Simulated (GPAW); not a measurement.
## TiTe2: what the settings do to the optical spectrum

Settings are changed, step by step, from a base run on TiTe2.

Method: DFT, LDA, plane-wave PAW (GPAW data sets), scalar-relativistic, RPA, optical limit, in GPAW 26.7.0.

## Step 1: The structure

It takes space group P-3m1 (No. 164, trigonal). Conventional cell: a = 3.777 Å, b = 3.777 Å, c = 6.498 Å, α = 90.00°, β = 90.00°, γ = 120.00°. Nearest to Te lie 3 Ti at 2.77 Å. Nearest to Ti lie 6 Te at 2.77 Å. Farther neighbours and most contacts between anions are not listed.

## Step 2: Ground state

The self-consistent density comes first; it also tells whether there is a gap, which decides the occupations and the need for a Drude term.

This step: DFT, LDA, plane-wave PAW (GPAW data sets), scalar-relativistic, ground state (GPAW 26.7.0).

Contents of gs.py:

```python
from ase import Atoms
from ase.dft.bandgap import bandgap
from gpaw import GPAW, PW, FermiDirac

atoms = Atoms(['Te', 'Te', 'Ti'],
              cell=[[3.777000000004, 0.000000000000, 0.000000000000],
                    [-1.888500000002, 3.270977950097, 0.000000000000],
                    [0.000000000000, 0.000000000000, 6.498000000000]],
              scaled_positions=[[0.333333333333, 0.666666666667, 0.737200000000],
                                [0.666666666667, 0.333333333333, 0.262800000000],
                                [0.000000000000, 0.000000000000, 0.000000000000]],
              pbc=[True, True, True])
atoms.calc = GPAW(mode=PW(450), xc='LDA', kpts={'size': (9, 9, 4), 'gamma': True},
                  occupations=FermiDirac(0.05), maxiter=150, txt='gs.txt')
print('energy (eV)', atoms.get_potential_energy())
print('Fermi level (eV)', atoms.calc.get_fermi_level())
print('valence electrons', atoms.calc.get_number_of_electrons())
print('gap (eV)', bandgap(atoms.calc, output=None)[0])
print('direct gap (eV)', bandgap(atoms.calc, direct=True, output=None)[0])
atoms.calc.write('gs.gpw')
```

Launch:

```bash
> OMP_NUM_THREADS=1 python gs.py
```

Numbers of over 12 decimals in the logs are rounded to 6 here.

Output:

```text
__  _  _
 | _ |_)|_||  |
 |__||  | ||/\| - 26.7.0

Versions:
  Python: 3.12.14
  ASE:    3.29.0
  Numpy:  2.5.5
  Scipy:  1.18.1
  Libxc:  7.0.0

Input parameters:
  mode=PW(ecut=450.000000),
  kpts=MonkhorstPack(size=(9, 9, 4), gamma=True),
  maxiter=150,
  occupations=Occupations(name='fermi-dirac', width=0.05, fixmagmom=False),
  xc=XC(name='LDA')

Diagonalizing LCAO Hamiltonian
Converting LCAO to pw mode

[...]
| band index |      eig [eV] | occ [0-2] |
|          0 |       -50.532 |     2.000 |
|          1 |       -27.104 |     2.000 |
|          2 |       -27.104 |     2.000 |
[...]
|         16 |         9.405 |     0.000 |
|        ... |               |           |
|         18 |        12.107 |     0.000 |

No gap
No difference between direct/indirect transitions

--- standard output ---
energy (eV) -17.309826
Fermi level (eV) 6.332472
valence electrons 24.0
gap (eV) 0.0
direct gap (eV) 0.0
[key lines of the parts left out:]
Converged in 10 steps
Free energy:     -17.315929
dipole moment: (-6.030145, -10.444517, -20.748678)  # |e|*Ang
```

Wall time 21 s (1 thread of Arm Neoverse V1, shared host); peak memory 0.17 GiB.

This step gave:

| Item | Value |
| --- | --- |
| energy | -17.31 eV |
| Fermi energy | 6.332 eV |
| electrons | 24 |

There are states at the Fermi level within the smearing, so the occupations stay smeared and the carriers get a Drude term.

## Step 3: Bands for the response

The response needs many more empty bands than the density does.

This step: DFT, LDA, plane-wave PAW (GPAW data sets), scalar-relativistic, bands at fixed density (GPAW 26.7.0).

Contents of nscf.py:

```python
from ase.dft.bandgap import bandgap
from gpaw import GPAW, FermiDirac

calc = GPAW('gs.gpw').fixed_density(kpts={'size': (16, 16, 8), 'gamma': True}, nbands=57, convergence={'bands': 51},
                                    occupations=FermiDirac(0.05), txt='nscf.txt')
print('gap (eV)', bandgap(calc, output=None)[0])
print('direct gap (eV)', bandgap(calc, direct=True, output=None)[0])
print('top band over the Fermi level (eV)', min(calc.get_eigenvalues(kpt=k)[50] for k in range(len(calc.get_ibz_k_points()))) - calc.get_fermi_level())
calc.write('full.gpw', mode='all')
```

Launch:

```bash
> OMP_NUM_THREADS=1 python nscf.py
```

Output:

```text
Diagonalizing LCAO Hamiltonian
Converting LCAO to pw mode
convergence criteria:
- Maximum integral of absolute [eigenst]ate change: 4e-08 eV^2 / valence electron
maximum number of iterations: 150

SCF iterations
|iter     |      energy | eigst |  dens |
|iter:   1||             | +3.56 |       |
|iter:   2||             | +2.29 |       |
|iter:   3||             | +1.31 |       |
[...]
|iter:  14||             | -7.00 |       |
|iter:  15||             | -7.34 |       |
|iter:  16||             | -7.63c|       |
SCF steps: 16
  __  _  _
 | _ |_)|_||  |
 |__||  | ||/\| - 26.7.0

Versions:
  Python: 3.12.14
  ASE:    3.29.0
  Numpy:  2.5.5
  Scipy:  1.18.1
  Libxc:  7.0.0

Input parameters:
  mode=PW(ecut=450.000000),
  convergence={'bands': 51},
  gpts=array([20, 20, 32]),
  kpts=MonkhorstPack(size=(16, 16, 8), gamma=True),
  maxiter=150,
  nbands=57,
  occupations=Occupations(name='fermi-dirac', width=0.05, fixmagmom=False),
  parallel={},
  xc=XC(name='LDA')

--- standard output ---
gap (eV) 0.0
direct gap (eV) 0.0
top band over the Fermi level (eV) 26.332807
```

Elapsed: 7.1 min, on 1 thread; peak memory 0.58 GiB.

## Step 4: Dielectric function, RPA

Local fields let the induced charge screen the field inside the cell, which as a rule lowers ε, most along directions where the density is uneven.

This step: DFT, LDA, plane-wave PAW (GPAW data sets), scalar-relativistic, RPA, optical limit (GPAW 26.7.0).

Contents of df.py:

```python
from gpaw.response.df import DielectricFunction

df = DielectricFunction('full.gpw', frequencies={'type': 'nonlinear', 'domega0': 0.03, 'omega2': 8},
                        ecut=50,
                        eta=0.15,
                        nbands=51,
                        rate=0.05,
                        txt='df.txt')
for direction in ['x', 'z']:
    df.get_dielectric_function(xc='RPA', direction=direction, filename=f'df_{direction}.csv')
```

Launch:

```bash
> OMP_NUM_THREADS=1 python df.py
```

Output:

```text
Using integrator: PointIntegrator
NonLinearFrequencyDescriptor(from 0.000 to 89.005 eV, 530 points)
Nonperiodic BCs:  [False False False]
Using integrator: PointIntegrator
NonLinearFrequencyDescriptor(from 0.000 to 89.005 eV, 530 points)
Nonperiodic BCs:  [False False False]
Using integrator: PointIntegrator

Calculating chi0 body with:
    Ground state adapter containing:
    Number of spins: 1
    Number of kpoints: 2048
    Number of irreducible kpoints: 213
    Number of completely occupied states: 9
    Number of partially occupied states: 13

[...]
Integral kind: spectral function wings

Calculating drude chi0 with:
    Number of frequency points:530
    Plasma frequency decay rate: 0.05 eV

    Ground state adapter containing:
    Number of spins: 1
    Number of kpoints: 2048
    Number of irreducible kpoints: 213
    Number of completely occupied states: 9
    Number of partially occupied states: 13

Symmetries of q_c:
    Direct symmetries (Uq -> q): 12
    Indirect symmetries (TUq -> q): 0
In total 12 allowed symmetries.

213 groups of equivalent kpoints. 89.599609375% reduction.

Integral kind: intraband
Plasma frequency:
[[3.38-0.j 0.  +0.j 0.  +0.j]
 [0.  -0.j 3.38-0.j 0.  +0.j]
 [0.  +0.j 0.  -0.j 2.2 +0.j]]
```

It took 62 s on 1 thread; peak memory 0.37 GiB.

This step gave:

| Property | Result |
| --- | --- |
| main peak of the optical conductivity above 1 eV, first axis | 7.344 eV |
| centre of weight of the strongest loss peak in the window | 18.09 eV |

The Im ε has structure finer than the step of the table below, so its rows give means over 0.5 eV, whole bins alone (the curve runs from 0.305 to 26.3 eV). Peaks (eV: height): E ∥ z 1.38: 8.87, 2.70: 8.79, 3.81: 8.75, 6.93: 6.58.

Im ε against photon energy; means over each step:

| photon energy (eV) | E ∥ x | E ∥ z |
| --- | --- | --- |
| 1.0 | 29.1 | 8.31 |
| 1.5 | 15.1 | 8.19 |
| 2.0 | 11.4 | 8.09 |
| 2.5 | 9.84 | 8.45 |
| 3.0 | 9.53 | 7.90 |
| 3.5 | 9.00 | 7.99 |
| 4.0 | 8.62 | 8.46 |
| 4.5 | 7.28 | 7.89 |
| 5.0 | 5.72 | 6.37 |
| 5.5 | 4.32 | 6.12 |
| 6.0 | 3.42 | 5.13 |
| 6.5 | 3.99 | 5.88 |
| 7.0 | 5.15 | 6.45 |
| 7.5 | 5.68 | 5.80 |
| 8.0 | 4.64 | 4.61 |
| 8.5 | 3.98 | 3.71 |
| 9.0 | 3.03 | 3.30 |
| 9.5 | 2.66 | 2.88 |
| 10.0 | 2.26 | 2.40 |
| 10.5 | 1.86 | 2.10 |
| 11.0 | 1.51 | 1.97 |
| 11.5 | 1.51 | 1.82 |
| 12.0 | 1.43 | 1.70 |
| 12.5 | 1.27 | 1.41 |
| 13.0 | 1.07 | 1.16 |
| 13.5 | 0.999 | 1.07 |
| 14.0 | 0.965 | 0.916 |
| 14.5 | 0.865 | 0.852 |
| 15.0 | 0.750 | 0.745 |
| 15.5 | 0.645 | 0.601 |
| 16.0 | 0.542 | 0.537 |
| 16.5 | 0.453 | 0.479 |
| 17.0 | 0.363 | 0.413 |
| 17.5 | 0.319 | 0.342 |
| 18.0 | 0.305 | 0.321 |
| 18.5 | 0.265 | 0.298 |
| 19.0 | 0.254 | 0.269 |
| 19.5 | 0.246 | 0.254 |
| 20.0 | 0.223 | 0.241 |
| 20.5 | 0.195 | 0.244 |
| 21.0 | 0.188 | 0.247 |
| 21.5 | 0.197 | 0.232 |
| 22.0 | 0.202 | 0.221 |
| 22.5 | 0.204 | 0.227 |
| 23.0 | 0.196 | 0.217 |
| 23.5 | 0.193 | 0.215 |
| 24.0 | 0.190 | 0.215 |
| 24.5 | 0.182 | 0.197 |
| 25.0 | 0.168 | 0.176 |
| 25.5 | 0.156 | 0.167 |
| 26.0 | 0.145 | 0.153 |

## Step 5: Broadening, 0.5 eV

The broadening is typed; it stands in for lifetimes and for the finite mesh, and it sets peak heights.

Contents of df.py:

```python
from gpaw.response.df import DielectricFunction

df = DielectricFunction('full.gpw', frequencies={'type': 'nonlinear', 'domega0': 0.03, 'omega2': 8},
                        ecut=50,
                        eta=0.5,
                        nbands=51,
                        rate=0.05,
                        txt='df.txt')
for direction in ['x']:
    df.get_dielectric_function(xc='RPA', direction=direction, filename=f'df_{direction}.csv')
```

Launch:

```bash
> OMP_NUM_THREADS=1 python df.py
```

Output:

```text
Using integrator: PointIntegrator
NonLinearFrequencyDescriptor(from 0.000 to 89.005 eV, 530 points)
Nonperiodic BCs:  [False False False]
Using integrator: PointIntegrator
NonLinearFrequencyDescriptor(from 0.000 to 89.005 eV, 530 points)
Nonperiodic BCs:  [False False False]
Using integrator: PointIntegrator

Calculating chi0 body with:
    Ground state adapter containing:
    Number of spins: 1
    Number of kpoints: 2048
    Number of irreducible kpoints: 213
    Number of completely occupied states: 9
    Number of partially occupied states: 13

[...]
Integral kind: spectral function wings

Calculating drude chi0 with:
    Number of frequency points:530
    Plasma frequency decay rate: 0.05 eV

    Ground state adapter containing:
    Number of spins: 1
    Number of kpoints: 2048
    Number of irreducible kpoints: 213
    Number of completely occupied states: 9
    Number of partially occupied states: 13

Symmetries of q_c:
    Direct symmetries (Uq -> q): 12
    Indirect symmetries (TUq -> q): 0
In total 12 allowed symmetries.

213 groups of equivalent kpoints. 89.599609375% reduction.

Integral kind: intraband
Plasma frequency:
[[3.38-0.j 0.  +0.j 0.  +0.j]
 [0.  -0.j 3.38-0.j 0.  +0.j]
 [0.  +0.j 0.  -0.j 2.2 +0.j]]
```

It took 63 s on 1 thread; peak memory 0.37 GiB.

Read-outs, printed or worked out from the files:

* main peak of the optical conductivity above 1 eV, first axis: 7.553 eV
* centre of weight of the strongest loss peak in the window: 18.10 eV

The runs together. The Im ε by photon energy; read off at these points:

| photon energy (eV) | base run | broadening, 0.5 eV |
| --- | --- | --- |
| 0.7 | 36.4 | 20.9 |
| 1.0 | 30.7 | 19.2 |
| 2.0 | 11.6 | 11.0 |
| 3.0 | 9.55 | 8.87 |
| 4.0 | 8.64 | 7.77 |
| 5.0 | 5.62 | 5.63 |
| 6.0 | 3.36 | 4.04 |
| 7.0 | 5.06 | 4.69 |
| 8.0 | 4.56 | 4.34 |
| 9.0 | 2.97 | 3.13 |
| 10.0 | 2.26 | 2.31 |
| 11.0 | 1.50 | 1.69 |
| 12.0 | 1.43 | 1.45 |
| 13.0 | 1.06 | 1.15 |
| 14.0 | 0.966 | 0.978 |
| 15.0 | 0.750 | 0.781 |
| 16.0 | 0.539 | 0.587 |
| 17.0 | 0.363 | 0.426 |
| 18.0 | 0.311 | 0.343 |
| 19.0 | 0.256 | 0.290 |
| 20.0 | 0.224 | 0.251 |
| 21.0 | 0.188 | 0.220 |
| 22.0 | 0.201 | 0.218 |
| 23.0 | 0.196 | 0.209 |
| 24.0 | 0.190 | 0.199 |
| 25.0 | 0.167 | 0.179 |
| 26.0 | 0.144 | 0.160 |

The conductivity's main peak above 1 eV goes from 7.34 to 7.55 eV and the centre of weight of the strongest loss peak stays at 18.1 eV, at about the same cost with the bands' step included (this step alone took 63 s, against 62 s). The two runs hold different numbers of directions, so their times don't compare closely.

## Step 6: Fewer bands

Against step 4, at the same geometry, the band count changes.

How many empty bands does the window need?

Changes to df.py since step 5:

```diff
@@ -4,4 +4,4 @@
                         ecut=50,
-                        eta=0.5,
-                        nbands=51,
+                        eta=0.15,
+                        nbands=25,
                         rate=0.05,
```

Launch:

```bash
> OMP_NUM_THREADS=1 python df.py
```

Output:

```text
Using integrator: PointIntegrator
NonLinearFrequencyDescriptor(from 0.000 to 70.275 eV, 506 points)
Nonperiodic BCs:  [False False False]
Using integrator: PointIntegrator
NonLinearFrequencyDescriptor(from 0.000 to 70.275 eV, 506 points)
Nonperiodic BCs:  [False False False]
Using integrator: PointIntegrator

Calculating chi0 body with:
    Ground state adapter containing:
    Number of spins: 1
    Number of kpoints: 2048
    Number of irreducible kpoints: 213
    Number of completely occupied states: 9
    Number of partially occupied states: 13

[...]
Integral kind: spectral function wings

Calculating drude chi0 with:
    Number of frequency points:506
    Plasma frequency decay rate: 0.05 eV

    Ground state adapter containing:
    Number of spins: 1
    Number of kpoints: 2048
    Number of irreducible kpoints: 213
    Number of completely occupied states: 9
    Number of partially occupied states: 13

Symmetries of q_c:
    Direct symmetries (Uq -> q): 12
    Indirect symmetries (TUq -> q): 0
In total 12 allowed symmetries.

213 groups of equivalent kpoints. 89.599609375% reduction.

Integral kind: intraband
Plasma frequency:
[[3.38-0.j 0.  +0.j 0.  +0.j]
 [0.  -0.j 3.38-0.j 0.  +0.j]
 [0.  +0.j 0.  -0.j 2.2 +0.j]]
```

Wall time 36 s (1 thread); peak memory 0.36 GiB.

Numbers from this step:

* main peak of the optical conductivity above 1 eV, first axis: 7.347 eV

The runs together. Im ε against photon energy; read off at these points:

| photon energy (eV) | base run | fewer bands |
| --- | --- | --- |
| 0.7 | 36.4 | 36.3 |
| 1.0 | 30.7 | 30.7 |
| 2.0 | 11.6 | 11.5 |
| 3.0 | 9.55 | 9.50 |
| 4.0 | 8.64 | 8.63 |
| 5.0 | 5.62 | 5.62 |
| 6.0 | 3.36 | 3.35 |
| 7.0 | 5.06 | 5.03 |
| 8.0 | 4.56 | 4.57 |
| 9.0 | 2.97 | 3.01 |
| 10.0 | 2.26 | 2.35 |
| 11.0 | 1.50 | 1.59 |
| 12.0 | 1.43 | - |
| 13.0 | 1.06 | - |
| 14.0 | 0.966 | - |
| 15.0 | 0.750 | - |
| 16.0 | 0.539 | - |
| 17.0 | 0.363 | - |
| 18.0 | 0.311 | - |
| 19.0 | 0.256 | - |
| 20.0 | 0.224 | - |
| 21.0 | 0.188 | - |
| 22.0 | 0.201 | - |
| 23.0 | 0.196 | - |
| 24.0 | 0.190 | - |
| 25.0 | 0.167 | - |
| 26.0 | 0.144 | - |

The conductivity's main peak above 1 eV hardly moves (7.344 to 7.347 eV), at about the same cost with the bands' step included (this step alone took 36 s, against 62 s). The two runs hold different numbers of directions, so their times don't compare closely.

## Step 7: Local-field cutoff, 100 eV

Local fields come from the short-wavelength part of the response; the cutoff sets how many plane waves describe it.

Contents of df.py:

```python
from gpaw.response.df import DielectricFunction

df = DielectricFunction('full.gpw', frequencies={'type': 'nonlinear', 'domega0': 0.03, 'omega2': 8},
                        ecut=100,
                        eta=0.15,
                        nbands=51,
                        rate=0.05,
                        txt='df.txt')
for direction in ['z']:
    df.get_dielectric_function(xc='RPA', direction=direction, filename=f'df_{direction}.csv')
```

Launch:

```bash
> OMP_NUM_THREADS=1 python df.py
```

Output:

```text
Using integrator: PointIntegrator
NonLinearFrequencyDescriptor(from 0.000 to 89.005 eV, 530 points)
Nonperiodic BCs:  [False False False]
Using integrator: PointIntegrator
NonLinearFrequencyDescriptor(from 0.000 to 89.005 eV, 530 points)
Nonperiodic BCs:  [False False False]
Using integrator: PointIntegrator

Calculating chi0 body with:
    Ground state adapter containing:
    Number of spins: 1
    Number of kpoints: 2048
    Number of irreducible kpoints: 213
    Number of completely occupied states: 9
    Number of partially occupied states: 13

[...]
Integral kind: spectral function wings

Calculating drude chi0 with:
    Number of frequency points:530
    Plasma frequency decay rate: 0.05 eV

    Ground state adapter containing:
    Number of spins: 1
    Number of kpoints: 2048
    Number of irreducible kpoints: 213
    Number of completely occupied states: 9
    Number of partially occupied states: 13

Symmetries of q_c:
    Direct symmetries (Uq -> q): 12
    Indirect symmetries (TUq -> q): 0
In total 12 allowed symmetries.

213 groups of equivalent kpoints. 89.599609375% reduction.

Integral kind: intraband
Plasma frequency:
[[3.38-0.j 0.  +0.j 0.  +0.j]
 [0.  -0.j 3.38-0.j 0.  +0.j]
 [0.  +0.j 0.  -0.j 2.2 +0.j]]
```

Elapsed: 78 s, on 1 thread; peak memory 0.97 GiB.

Read-outs, printed or worked out from the files:

| Property | Result |
| --- | --- |
| centre of weight of the main loss peak, E along z | 18.11 eV |
| main peak of the conductivity above 1 eV, E along z | 6.979 eV |

The Im ε has structure finer than the step of the table below, so its rows give means over 1 eV, whole bins alone (the curve runs from 0.305 to 26.3 eV). Peaks (eV: height): base run 1.4: 8.87, 2.7: 8.79, 3.8: 8.75, 6.9: 6.58; local-field cutoff, 100 eV 1.4: 8.92, 3.8: 8.57, 6.9: 6.48.

The runs together. The Im ε by photon energy; means over each step:

| photon energy (eV) | base run | local-field cutoff, 100 eV |
| --- | --- | --- |
| 1 | 9.17 | 9.20 |
| 2 | 8.08 | 8.13 |
| 3 | 8.01 | 7.97 |
| 4 | 8.38 | 8.19 |
| 5 | 6.62 | 6.53 |
| 6 | 5.43 | 5.37 |
| 7 | 6.31 | 6.23 |
| 8 | 4.65 | 4.64 |
| 9 | 3.28 | 3.28 |
| 10 | 2.43 | 2.43 |
| 11 | 1.96 | 1.96 |
| 12 | 1.67 | 1.68 |
| 13 | 1.18 | 1.19 |
| 14 | 0.938 | 0.943 |
| 15 | 0.734 | 0.736 |
| 16 | 0.542 | 0.545 |
| 17 | 0.408 | 0.410 |
| 18 | 0.321 | 0.322 |
| 19 | 0.271 | 0.272 |
| 20 | 0.244 | 0.244 |
| 21 | 0.244 | 0.244 |
| 22 | 0.225 | 0.225 |
| 23 | 0.218 | 0.218 |
| 24 | 0.213 | 0.213 |
| 25 | 0.178 | 0.177 |

## Step 8: Cost and result

Missteps, static runs and runs along another axis are left out of this table.

Times include the step that made the bands; memory is that of the last step alone.

Times are for 1 thread of Arm Neoverse V1, shared host. The runs compared:

| no. | run | main peak of the optical conductivity above 1 eV, first axis (eV) | time | memory (GiB) |
| --- | --- | --- | --- | --- |
| 1 | dielectric function, RPA | 7.344 | 8.1 min | 0.37 |
| 2 | broadening, 0.5 eV | 7.553 | 8.2 min | 0.37 |
| 3 | fewer bands | 7.347 | 7.7 min | 0.36 |

## Step 9: Results

```json
{"main peak of the optical conductivity above 1 eV, first axis": "7.34 eV", "centre of weight of the strongest loss peak in the window, first axis": "18.1 eV"}
```

The centre of weight of the loss peak changes by under 1 % in “broadening, 0.5 eV”. The carriers' damping of 0.05 eV is typed, not computed; it shapes the response at the lowest energies. Spin-orbit coupling is left out although heavy atoms are present. The sum runs over mesh points, so small or evenly spaced maxima can still be ripples of the mesh. The curves end at 26 eV, about where the summed bands run out. In this version of GPAW the matrix elements of the optical limit are incomplete, which can lower ε − 1 by up to a tenth where first-row anions or d states rule, and shift it by more in d metals. GPAW's carrier term has the form −ωp²/(ω + i·rate)², which damps like twice the rate and fails at low energy, so the curves leave the lowest energies out.

[Machine, clock and banner lines and Python warnings are left out of the logs.]

[Logs are printed without paths, hosts, clocks, repeated set-up lines and the standing remarks that a program may print on its own settings, such as how far it seeks lower states.]

[Hosts, paths, dates, database ids (printed as entryN), source tags and the programs' standing remarks are cut or masked in the printed files.]
